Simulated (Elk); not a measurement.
# BeTe (F-43m): optical spectra by all-electron TDDFT kernels and BSE

Aim: the absorption spectrum of BeTe (F-43m) from independent particles, RPA, two TDDFT kernels and the Bethe-Salpeter equation.

Program: Elk 11.2.3 (patched build). Level of theory: PBE with a scissors shift, linear response and BSE, all-electron APW+lo. Results are calculated unless marked as measured.

## (1) The starting structure

The structure is cubic, space group F-43m (No. 216). The conventional cell has a = 5.663 Å, b = 5.663 Å, c = 5.663 Å, α = 90.00°, β = 90.00°, γ = 90.00°. Nearest to Be lie 4 Te at 2.45 Å. Nearest to Te lie 4 Be at 2.45 Å. Farther neighbours and most contacts between anions are not listed.

The cell and positions are those that the Materials Project relaxed with its own functionals (PBE, PBE+U or r2SCAN), kept fixed. Spin-orbit coupling is left out unless a step names it.

## (2) Ground state

elk.in reads:

```
tasks
  0

xctype
  20

rgkmax
  8.5

gmaxvr
  18.0

lmaxapw
  10

lmaxo
  8

nxlo
  2

lorbcnd
  .true.

autolinengy
  .true.

tshift
  .false.

ngridk
  6 6 6

swidth
  0.0005

maxscl
  80

sppath
  './'

avec
  -0.0000000000 5.3506816417 5.3506816417
  5.3506816417 0.0000000000 5.3506816417
  5.3506816417 5.3506816417 0.0000000000

atoms
  2
  'Be.in'
  1
  0.0000000000 0.0000000000 0.0000000000
  'Te.in'
  1
  0.7500000000 0.7500000000 0.7500000000
```

Command:

```console
OMP_NUM_THREADS=4 elk > log
```

Numbers of over 12 decimals in the logs are rounded to 6 here.

Output:

```text
┌─────────────────────────┐
│ Elk code version 11.2.3 │
└─────────────────────────┘

All units are atomic (Hartree, Bohr, etc.)

┌─────────────────────────────────────────────────┐
│ Ground-state run starting from atomic densities │
└─────────────────────────────────────────────────┘

Lattice vectors :
  -0.000000000       5.350681642       5.350681642
   5.350681642       0.000000000       5.350681642
   5.350681642       5.350681642       0.000000000

Reciprocal lattice vectors :
 -0.5871387730      0.5871387730      0.5871387730
  0.5871387730     -0.5871387730      0.5871387730
  0.5871387730      0.5871387730     -0.5871387730

Unit cell volume      :    306.3778267
Brillouin zone volume :   0.8096219500

Muffin-tin inner radius fraction :   0.1000000000E-01

Nuclei treated as point charges

Species : 1 (Be)
 parameters loaded from : Be.in
 name : beryllium
 nuclear charge    :   -4.000000000
 electronic charge :    4.000000000
 atomic mass :    16428.20280
 muffin-tin radius :    1.800000000
 number of radial points in muffin-tin :    593
 inner part over the whole radius :   0.9826427374E-02
 number on inner part of muffin-tin    :    403
 approximate nuclear radius :   0.4290726161E-04
 number of mesh points to nuclear radius :    156
 atomic positions (lattice), magnetic fields (Cartesian) :
  1 :   0.00000000  0.00000000  0.00000000    0.00000000  0.00000000  0.00000000

Species : 2 (Te)
 parameters loaded from : Te.in
 name : tellurium
 nuclear charge    :   -52.00000000
 electronic charge :    52.00000000
 atomic mass :    232600.5708
 muffin-tin radius :    2.600000000
 number of radial points in muffin-tin :   1193
 inner part over the whole radius :   0.9992174838E-02
 number on inner part of muffin-tin    :    851
 approximate nuclear radius :   0.8944870508E-04
 number of mesh points to nuclear radius :    430
 atomic positions (lattice), magnetic fields (Cartesian) :
  1 :   0.75000000  0.75000000  0.75000000    0.00000000  0.00000000  0.00000000

Total number of atoms per unit cell :    2
Total muffin-tin volume :    98.05120111
 ratio of muffin-tin to unit cell volume :   0.3200336075

Spin treatment :
 spin-unpolarised

Number of Bravais lattice symmetries :   48
Number of crystal symmetries         :   24
Crystal has no inversion symmetry
Complex Hermitian eigensolver will be used

k-point grid :      6     6     6
k-point offset :    0.000000000       0.000000000       0.000000000
k-point set is reduced with full crystal symmetry group
Total number of k-points :       22

Muffin-tin radius times maximum |G+k| :    8.500000000
 using average radius
Maximum |G+k| for APW functions       :    3.863636364
Maximum (1/2)|G+k|²                   :    7.463842975
Maximum |G| for potential and density :    18.00000000
Constant for pseudocharge density :   12
 order of it for each species :   19  19
[...]
core electron kinetic       :      7033.8122038455
 Coulomb                     :     -13834.793158702
 Coulomb potential           :     -11106.954717065
 nuclear-nuclear             :     -598.26163573768
 electron-nuclear            :     -15374.728439857
 Hartree                     :      2138.1969168920
 Madelung                    :     -8281.3158001699
 xc potential                :     -236.72001184831
 exchange                    :     -176.09771477497
 correlation                 :     -2.939569
 electron entropic           :    -0.10215147653502E-11
 total energy                :     -6812.1175410908

Difference between fixed linearisation and Fermi energies (dlefe) :  -0.1755642710

Density of states at Fermi energy :   0.1999151284E-06
 (states/Hartree/unit cell)

Estimated indirect band gap :   0.7276836616E-01
 from k-point 1 to k-point 16
Estimated direct band gap   :   0.1242066217
 at k-point 1

Charges :
 core                        :    38.00000000
 valence                     :    18.00000000
 interstitial                :    3.191694456
 muffin-tins (core leakage)
  species : 1 (Be)
   atom 1                    :    2.824190641     (  0.1124206935E-02)
  species : 2 (Te)
   atom 1                    :    49.98411490     (  0.4123291484E-03)
 total in muffin-tins        :    52.80830554
 total calculated charge     :    55.99851766
 total charge                :    56.00000000
 error                       :   0.1482335027E-02

[... loops left out ...]

┌──────────────────┐
│ Loop number : 15 │
└──────────────────┘

Energies :
 Fermi                       :     0.185254
 sum of occupied eigenvalues :     -4136.0471724156
 electron kinetic            :      7202.5468637918
 core electron kinetic       :      7033.4562797832
 Coulomb                     :     -13835.178267185
 Coulomb potential           :     -11104.909427132
 nuclear-nuclear             :     -598.26163573768
 electron-nuclear            :     -15377.163335063
 Hartree                     :      2140.2467036156
 Madelung                    :     -8282.7235536193
 xc potential                :     -233.68460907557
 exchange                    :     -176.13373087904
 correlation                 :     -2.941020
 electron entropic           :    -0.10217042757236E-11
 total energy                :     -6811.7061545411

Difference between fixed linearisation and Fermi energies (dlefe) :  -0.1712072363

Density of states at Fermi energy :   0.1999151676E-06
 (states/Hartree/unit cell)

Estimated indirect band gap :   0.7439792686E-01
 from k-point 1 to k-point 16
Estimated direct band gap   :   0.1336967868
 at k-point 1

Charges :
 core                        :    38.00000000
 valence                     :    18.00000000
 interstitial                :    3.151166307
 muffin-tins (core leakage)
  species : 1 (Be)
   atom 1                    :    2.723194643     (  0.1120626360E-02)
  species : 2 (Te)
   atom 1                    :    50.12563905     (  0.4051097733E-03)
 total in muffin-tins        :    52.84883369
 total calculated charge     :    55.99850902
 total charge                :    56.00000000
 error                       :   0.1490977648E-02

┌──────────────────────────────┐
│ Self-consistent loop stopped │
└──────────────────────────────┘

Warning : core states of species 1 leak from the muffin-tin :   0.1120626360E-02

Warning : core states of species 2 leak from the muffin-tin :   0.4051097733E-03

Wrote STATE.OUT
```

Wall time 19 s (4 threads of Arm Neoverse V2, shared host); peak memory 0.17 GiB.

Gap 2.02 eV, least direct gap 3.64 eV on this mesh.

## (3) TB09 potential

The TB09 potential is fitted to give wider gaps than a GGA at the cost of a density functional; the difference of the two least direct gaps sets the scissors shift.

Changes to elk.in since step 2:

```diff
@@ -4,3 +4,3 @@
 xctype
-  20
+  100 208 12
 
@@ -18,9 +18,3 @@
 
-nxlo
-  2
-
 lorbcnd
-  .true.
-
-autolinengy
   .true.
@@ -37,3 +31,12 @@
 maxscl
-  80
+  35
+
+mixtype
+  3
+
+epspot
+  1.e-5
+
+epsengy
+  1.0
```

Command:

```console
OMP_NUM_THREADS=4 elk > log
```

Output:

```text
┌─────────────────────────┐
│ Elk code version 11.2.3 │
└─────────────────────────┘

All units are atomic (Hartree, Bohr, etc.)

┌─────────────────────────────────────────────────┐
│ Ground-state run starting from atomic densities │
└─────────────────────────────────────────────────┘

Lattice vectors :
  -0.000000000       5.350681642       5.350681642
   5.350681642       0.000000000       5.350681642
   5.350681642       5.350681642       0.000000000

Reciprocal lattice vectors :
 -0.5871387730      0.5871387730      0.5871387730
[...]
species : 2 (Te)
   atom 1                    :    50.21353860     (  0.3912212749E-03)
 total in muffin-tins        :    52.87205390
 total calculated charge     :    55.99879754
 total charge                :    56.00000000
 error                       :   0.1202462903E-02

Tran-Blaha '09 constant c :    1.177718683

┌──────────────────────────────┐
│ Self-consistent loop stopped │
└──────────────────────────────┘

Warning : core states of species 1 leak from the muffin-tin :   0.8621948511E-03

Warning : core states of species 2 leak from the muffin-tin :   0.3912212749E-03

Wrote STATE.OUT
[key lines of the parts left out:]
total energy                :     -6632.4740256759
```

Elapsed: 60 s, on 4 threads; peak memory 0.19 GiB.

Gap 2.71 eV, least direct gap 4.23 eV on this mesh. The potential's own target was not met, but the gap had settled. The shift taken is 0.589 eV.

## (4) Shifted mesh for spectra

Spectra converge faster on a mesh shifted off the symmetry points, so the states are solved again there.

Changes to elk.in since step 3:

```diff
@@ -4,3 +4,3 @@
 xctype
-  100 208 12
+  20
 
@@ -18,3 +18,9 @@
 
+nxlo
+  2
+
 lorbcnd
+  .true.
+
+autolinengy
   .true.
@@ -25,3 +31,3 @@
 ngridk
-  6 6 6
+  4 4 4
 
@@ -31,12 +37,9 @@
 maxscl
-  35
+  80
 
-mixtype
-  3
+vkloff
+  0.05 0.15 0.25
 
-epspot
-  1.e-5
-
-epsengy
-  1.0
+nempty
+  10
```

Command:

```console
OMP_NUM_THREADS=4 elk > log
```

Output:

```text
┌─────────────────────────┐
│ Elk code version 11.2.3 │
└─────────────────────────┘

All units are atomic (Hartree, Bohr, etc.)

┌─────────────────────────────────────────────────┐
│ Ground-state run starting from atomic densities │
└─────────────────────────────────────────────────┘

Lattice vectors :
  -0.000000000       5.350681642       5.350681642
   5.350681642       0.000000000       5.350681642
   5.350681642       5.350681642       0.000000000

Reciprocal lattice vectors :
 -0.5871387730      0.5871387730      0.5871387730
[...]
species : 1 (Be)
   atom 1                    :    2.722898382     (  0.1120327820E-02)
  species : 2 (Te)
   atom 1                    :    50.13054336     (  0.4053073161E-03)
 total in muffin-tins        :    52.85344174
 total calculated charge     :    55.99849054
 total charge                :    56.00000000
 error                       :   0.1509464891E-02

┌──────────────────────────────┐
│ Self-consistent loop stopped │
└──────────────────────────────┘

Warning : core states of species 1 leak from the muffin-tin :   0.1120327820E-02

Warning : core states of species 2 leak from the muffin-tin :   0.4053073161E-03

Wrote STATE.OUT
[key lines of the parts left out:]
total energy                :     -6811.7047827844
```

The job ended after 44 s (4 threads; peak memory 0.18 GiB; 2.7 min of CPU time).

Gap 2.12 eV, least direct gap 3.64 eV on this mesh.

## (5) Independent particles

The simplest spectrum: a sum over transitions, no local fields.

Changes to elk.in since step 4:

```diff
@@ -1,3 +1,4 @@
 tasks
-  0
+  120
+  121
 
@@ -33,8 +34,2 @@
 
-swidth
-  0.0005
-
-maxscl
-  80
-
 vkloff
@@ -44,2 +39,20 @@
   10
+
+swidth
+  0.00551
+
+scissor
+  0.02164
+
+gmaxrf
+  2.5
+
+wplot
+  264 100 0
+  0.0 0.4861
+
+optcomp
+  1 1
+  2 2
+  3 3
```

Command:

```console
OMP_NUM_THREADS=4 elk > log
```

Output:

```text
┌─────────────────────────────────┐
│ Elk code version 11.2.3 started │
└─────────────────────────────────┘

Info(readinput): the functional depends on the density's gradient
 muffin-tin radial points multiplied by    2.00000
 (not where nrmtscf is given)

┌────────────────────┐
│ Current task : 120 │
└────────────────────┘

Info(genpmat): 1 of 64 k-points
Info(genpmat): 2 of 64 k-points
[... further progress lines ...]

Info(writepmat):
 momentum matrix elements written to file PMAT.OUT

┌────────────────────┐
│ Current task : 121 │
└────────────────────┘
Info(dielectric): 1 of 64 k-points
Info(dielectric): 2 of 64 k-points
[... further progress lines ...]

Info(dielectric):
 dielectric tensor written to EPSILON_ij.OUT
 optical conductivity written to SIGMA_ij.OUT
 for components
  i = 1, j = 1
  i = 2, j = 2
  i = 3, j = 3

┌──────────────────┐
│ Elk code stopped │
└──────────────────┘
```

Elapsed: 1.6 s, on 4 threads; peak memory 0.13 GiB.

ε(0) = 8.28, tallest peak 37.8 at 5.61 eV.

## (6) RPA with local fields

Local fields come in through the Hartree kernel.

Changes to elk.in since step 5:

```diff
@@ -1,4 +1,3 @@
 tasks
-  120
-  121
+  320
 
@@ -47,3 +46,3 @@
 gmaxrf
-  2.5
+  1.5
 
@@ -57,2 +56,5 @@
   3 3
+
+fxctype
+  1
```

Command:

```console
OMP_NUM_THREADS=4 elk > log
```

Output:

```text
┌─────────────────────────────────┐
│ Elk code version 11.2.3 started │
└─────────────────────────────────┘

Info(readinput): the functional depends on the density's gradient
 muffin-tin radial points multiplied by    2.00000
 (not where nrmtscf is given)

┌────────────────────┐
│ Current task : 320 │
└────────────────────┘
Info(tddftlr): 1 of 64 k-points
Info(tddftlr): 2 of 64 k-points
[... further progress lines ...]

Info(tddftlr):
 Dielectric tensor written to EPSILON_TDDFT_ij.OUT
 Inverse written to EPSINV_TDDFT_ij.OUT
 Macroscopic part written to EPSM_TDDFT_ij.OUT
 for components
  i = 1, j = 1
  i = 2, j = 2
  i = 3, j = 3

 Faraday angle parameters Δδ and Δβ written to FARADAY.OUT
 MOKE Kerr angle written to KERR_TDDFT.OUT
 Magnetic linear dichroism (MLD) spectrum written to MLD.OUT

 Note that the q-vector is zero and therefore the head of the
 tensor is a 3 × 3 matrix and the wings are 3 × ngrf matrices

┌──────────────────┐
│ Elk code stopped │
└──────────────────┘
```

The job ended after 3.2 s (4 threads; peak memory 0.14 GiB; 12 s of CPU time).

ε(0) = 7.51, tallest peak 30.3 at 5.66 eV.

## (7) Bootstrap kernel

The bootstrap kernel is long-ranged and tied to the screening, and can bind an exciton.

Changes to elk.in since step 6:

```diff
@@ -58,3 +58,3 @@
 fxctype
-  1
+  210
```

Command:

```console
OMP_NUM_THREADS=4 elk > log
```

Output:

```text
┌─────────────────────────────────┐
│ Elk code version 11.2.3 started │
└─────────────────────────────────┘

Info(readinput): the functional depends on the density's gradient
 muffin-tin radial points multiplied by    2.00000
 (not where nrmtscf is given)

┌────────────────────┐
│ Current task : 320 │
└────────────────────┘
Info(tddftlr): 1 of 64 k-points
Info(tddftlr): 2 of 64 k-points
[... further progress lines ...]
Info(tddftlr): done 10 bootstrap iterations
 head of matrix v⁻¹⸍² f_xc v⁻¹⸍² :   0.1069246102
  multiplied by -4π gives α :   -1.343654279

Info(tddftlr):
 Dielectric tensor written to EPSILON_TDDFT_ij.OUT
 Inverse written to EPSINV_TDDFT_ij.OUT
 Macroscopic part written to EPSM_TDDFT_ij.OUT
 for components
  i = 1, j = 1
  i = 2, j = 2
  i = 3, j = 3

 Faraday angle parameters Δδ and Δβ written to FARADAY.OUT
 MOKE Kerr angle written to KERR_TDDFT.OUT
 Magnetic linear dichroism (MLD) spectrum written to MLD.OUT

 Note that the q-vector is zero and therefore the head of the
 tensor is a 3 × 3 matrix and the wings are 3 × ngrf matrices

┌──────────────────┐
│ Elk code stopped │
└──────────────────┘
```

Run time: 3.3 s. Hardware: 4 threads; peak memory 0.13 GiB; 12 s of CPU time.

ε(0) = 8.22, tallest peak 29.6 at 5.56 eV.

## (8) Adiabatic LDA kernel

A local kernel lacks the 1/q² term that binds excitons in a solid.

Changes to elk.in since step 7:

```diff
@@ -58,3 +58,3 @@
 fxctype
-  210
+  3
```

Command:

```console
OMP_NUM_THREADS=4 elk > log
```

Output:

```text
┌─────────────────────────────────┐
│ Elk code version 11.2.3 started │
└─────────────────────────────────┘

Info(readinput): the functional depends on the density's gradient
 muffin-tin radial points multiplied by    2.00000
 (not where nrmtscf is given)

┌────────────────────┐
│ Current task : 320 │
└────────────────────┘
Info(tddftlr): 2 of 64 k-points
Info(tddftlr): 1 of 64 k-points
[... further progress lines ...]

Info(tddftlr):
 Dielectric tensor written to EPSILON_TDDFT_ij.OUT
 Inverse written to EPSINV_TDDFT_ij.OUT
 Macroscopic part written to EPSM_TDDFT_ij.OUT
 for components
  i = 1, j = 1
  i = 2, j = 2
  i = 3, j = 3

 Faraday angle parameters Δδ and Δβ written to FARADAY.OUT
 MOKE Kerr angle written to KERR_TDDFT.OUT
 Magnetic linear dichroism (MLD) spectrum written to MLD.OUT

 Note that the q-vector is zero and therefore the head of the
 tensor is a 3 × 3 matrix and the wings are 3 × ngrf matrices

┌──────────────────┐
│ Elk code stopped │
└──────────────────┘
```

It took 4.6 s on 4 threads; peak memory 0.13 GiB.

ε(0) = 7.67, tallest peak 31.7 at 5.66 eV.

## (9) Inverse dielectric matrix

The static inverse dielectric matrix screens the electron-hole attraction in the next steps.

Changes to elk.in since step 8:

```diff
@@ -1,3 +1,3 @@
 tasks
-  320
+  180
 
@@ -46,3 +46,3 @@
 gmaxrf
-  1.5
+  2.5
 
@@ -56,5 +56,2 @@
   3 3
-
-fxctype
-  3
```

Command:

```console
OMP_NUM_THREADS=4 elk > log
```

Output:

```text
┌─────────────────────────────────┐
│ Elk code version 11.2.3 started │
└─────────────────────────────────┘

Info(readinput): the functional depends on the density's gradient
 muffin-tin radial points multiplied by    2.00000
 (not where nrmtscf is given)

┌────────────────────┐
│ Current task : 180 │
└────────────────────┘

Info(epsinv): 1 of 10 q-points
Info(epsinv): 2 of 10 q-points
[... further progress lines ...]

Info(writeepsinv):
 inverse RPA dielectric function, ϵ⁻¹(G,G',q,w), written to EPSINV.OUT

┌──────────────────┐
│ Elk code stopped │
└──────────────────┘
```

Elapsed: 48 s, on 4 threads; peak memory 0.14 GiB.

## (10) BSE

Light makes an electron and a hole together. The Bethe-Salpeter equation adds their screened attraction and their exchange, in a window of bands around the gap.

Changes to elk.in since step 9:

```diff
@@ -1,3 +1,5 @@
 tasks
-  180
+  185
+  186
+  187
 
@@ -57,2 +59,8 @@
 
+nvbse
+  3
+
+ncbse
+  3
+
 sppath
```

Command:

```console
OMP_NUM_THREADS=4 elk > log
```

Output:

```text
┌─────────────────────────────────┐
│ Elk code version 11.2.3 started │
└─────────────────────────────────┘

Info(readinput): the functional depends on the density's gradient
 muffin-tin radial points multiplied by    2.00000
 (not where nrmtscf is given)

┌────────────────────┐
│ Current task : 185 │
└────────────────────┘

Info(writehmlbse): setting up BSE Hamiltonian matrix
Info(hmlxbse): 1 of 64 k-points
Info(hmlxbse): 2 of 64 k-points
[... further progress lines ...]

Info(writehmlbse): BSE Hamiltonian matrix written to HMLBSE.OUT

┌────────────────────┐
│ Current task : 186 │
└────────────────────┘
Info(writeevbse): diagonalising the BSE Hamiltonian matrix

Info(writeevbse):
 BSE eigenvectors and eigenvalues written to EVBSE.OUT
 BSE eigenvalues written to EIGVAL_BSE.OUT

┌────────────────────┐
│ Current task : 187 │
└────────────────────┘

Info(dielectric_bse):
 dielectric tensor written to EPSILON_BSE_ij.OUT
 for components
  i = 1, j = 1
  i = 2, j = 2
  i = 3, j = 3

┌──────────────────┐
│ Elk code stopped │
└──────────────────┘
```

Elapsed: 33 s, on 4 threads; peak memory 0.15 GiB.

ε(0) = 8.84, tallest peak 30.9 at 4.21 eV; lowest state 3.866 eV.

The ε₂, BSE has structure finer than the step of the table below, so its rows give means over 0.25 eV, whole bins alone (the curve runs from 0 to 13.2 eV). Peaks (eV: height): 4.209: 30.9, 5.111: 24.0.

Broadening 0.15 eV; scissors 0.59 eV from TB09; shifted mesh; transition window only; mean of xx, yy and zz. Limits: finite bands, cutoff and mesh; coarse k mesh; exciton not shown settled in the k mesh. ε₂, BSE against photon energy; means over each step:

| photon energy (eV) | ε₂, BSE |
| --- | --- |
| 0.25 | 0.0279 |
| 0.50 | 0.0570 |
| 0.75 | 0.0883 |
| 1.00 | 0.123 |
| 1.25 | 0.164 |
| 1.50 | 0.213 |
| 1.75 | 0.275 |
| 2.00 | 0.355 |
| 2.25 | 0.464 |
| 2.50 | 0.621 |
| 2.75 | 0.863 |
| 3.00 | 1.27 |
| 3.25 | 2.09 |
| 3.50 | 4.21 |
| 3.75 | 12.7 |
| 4.00 | 28.2 |
| 4.25 | 30.1 |
| 4.50 | 26.3 |
| 4.75 | 19.3 |
| 5.00 | 21.1 |
| 5.25 | 21.1 |
| 5.50 | 11.7 |
| 5.75 | 7.20 |
| 6.00 | 6.74 |
| 6.25 | 5.68 |
| 6.50 | 3.56 |
| 6.75 | 1.96 |
| 7.00 | 1.68 |
| 7.25 | 1.95 |
| 7.50 | 2.34 |
| 7.75 | 2.44 |
| 8.00 | 2.59 |
| 8.25 | 2.50 |
| 8.50 | 2.24 |
| 8.75 | 1.95 |
| 9.00 | 1.66 |
| 9.25 | 1.60 |
| 9.50 | 1.15 |
| 9.75 | 0.919 |
| 10.00 | 0.714 |
| 10.25 | 0.542 |
| 10.50 | 0.436 |
| 10.75 | 0.384 |
| 11.00 | 0.315 |
| 11.25 | 0.232 |
| 11.50 | 0.167 |
| 11.75 | 0.130 |
| 12.00 | 0.116 |
| 12.25 | 0.118 |
| 12.50 | 0.0818 |
| 12.75 | 0.0583 |
| 13.00 | 0.0494 |

(Continued in part 2 of 2.)

[Paths, hosts, dates, memory and timing lines, banners, echoed tables and standing remarks are left out of the program output.]

[Logs are printed without paths, hosts, clocks, repeated set-up lines and the standing remarks that a program may print on its own settings, such as how far it seeks lower states.]

[Runs of the session that timed out or met a known fault of the program may be left out.]

[Hosts, paths, dates, database ids (printed as entryN), source tags and the programs' standing remarks are cut or masked in the printed files.]
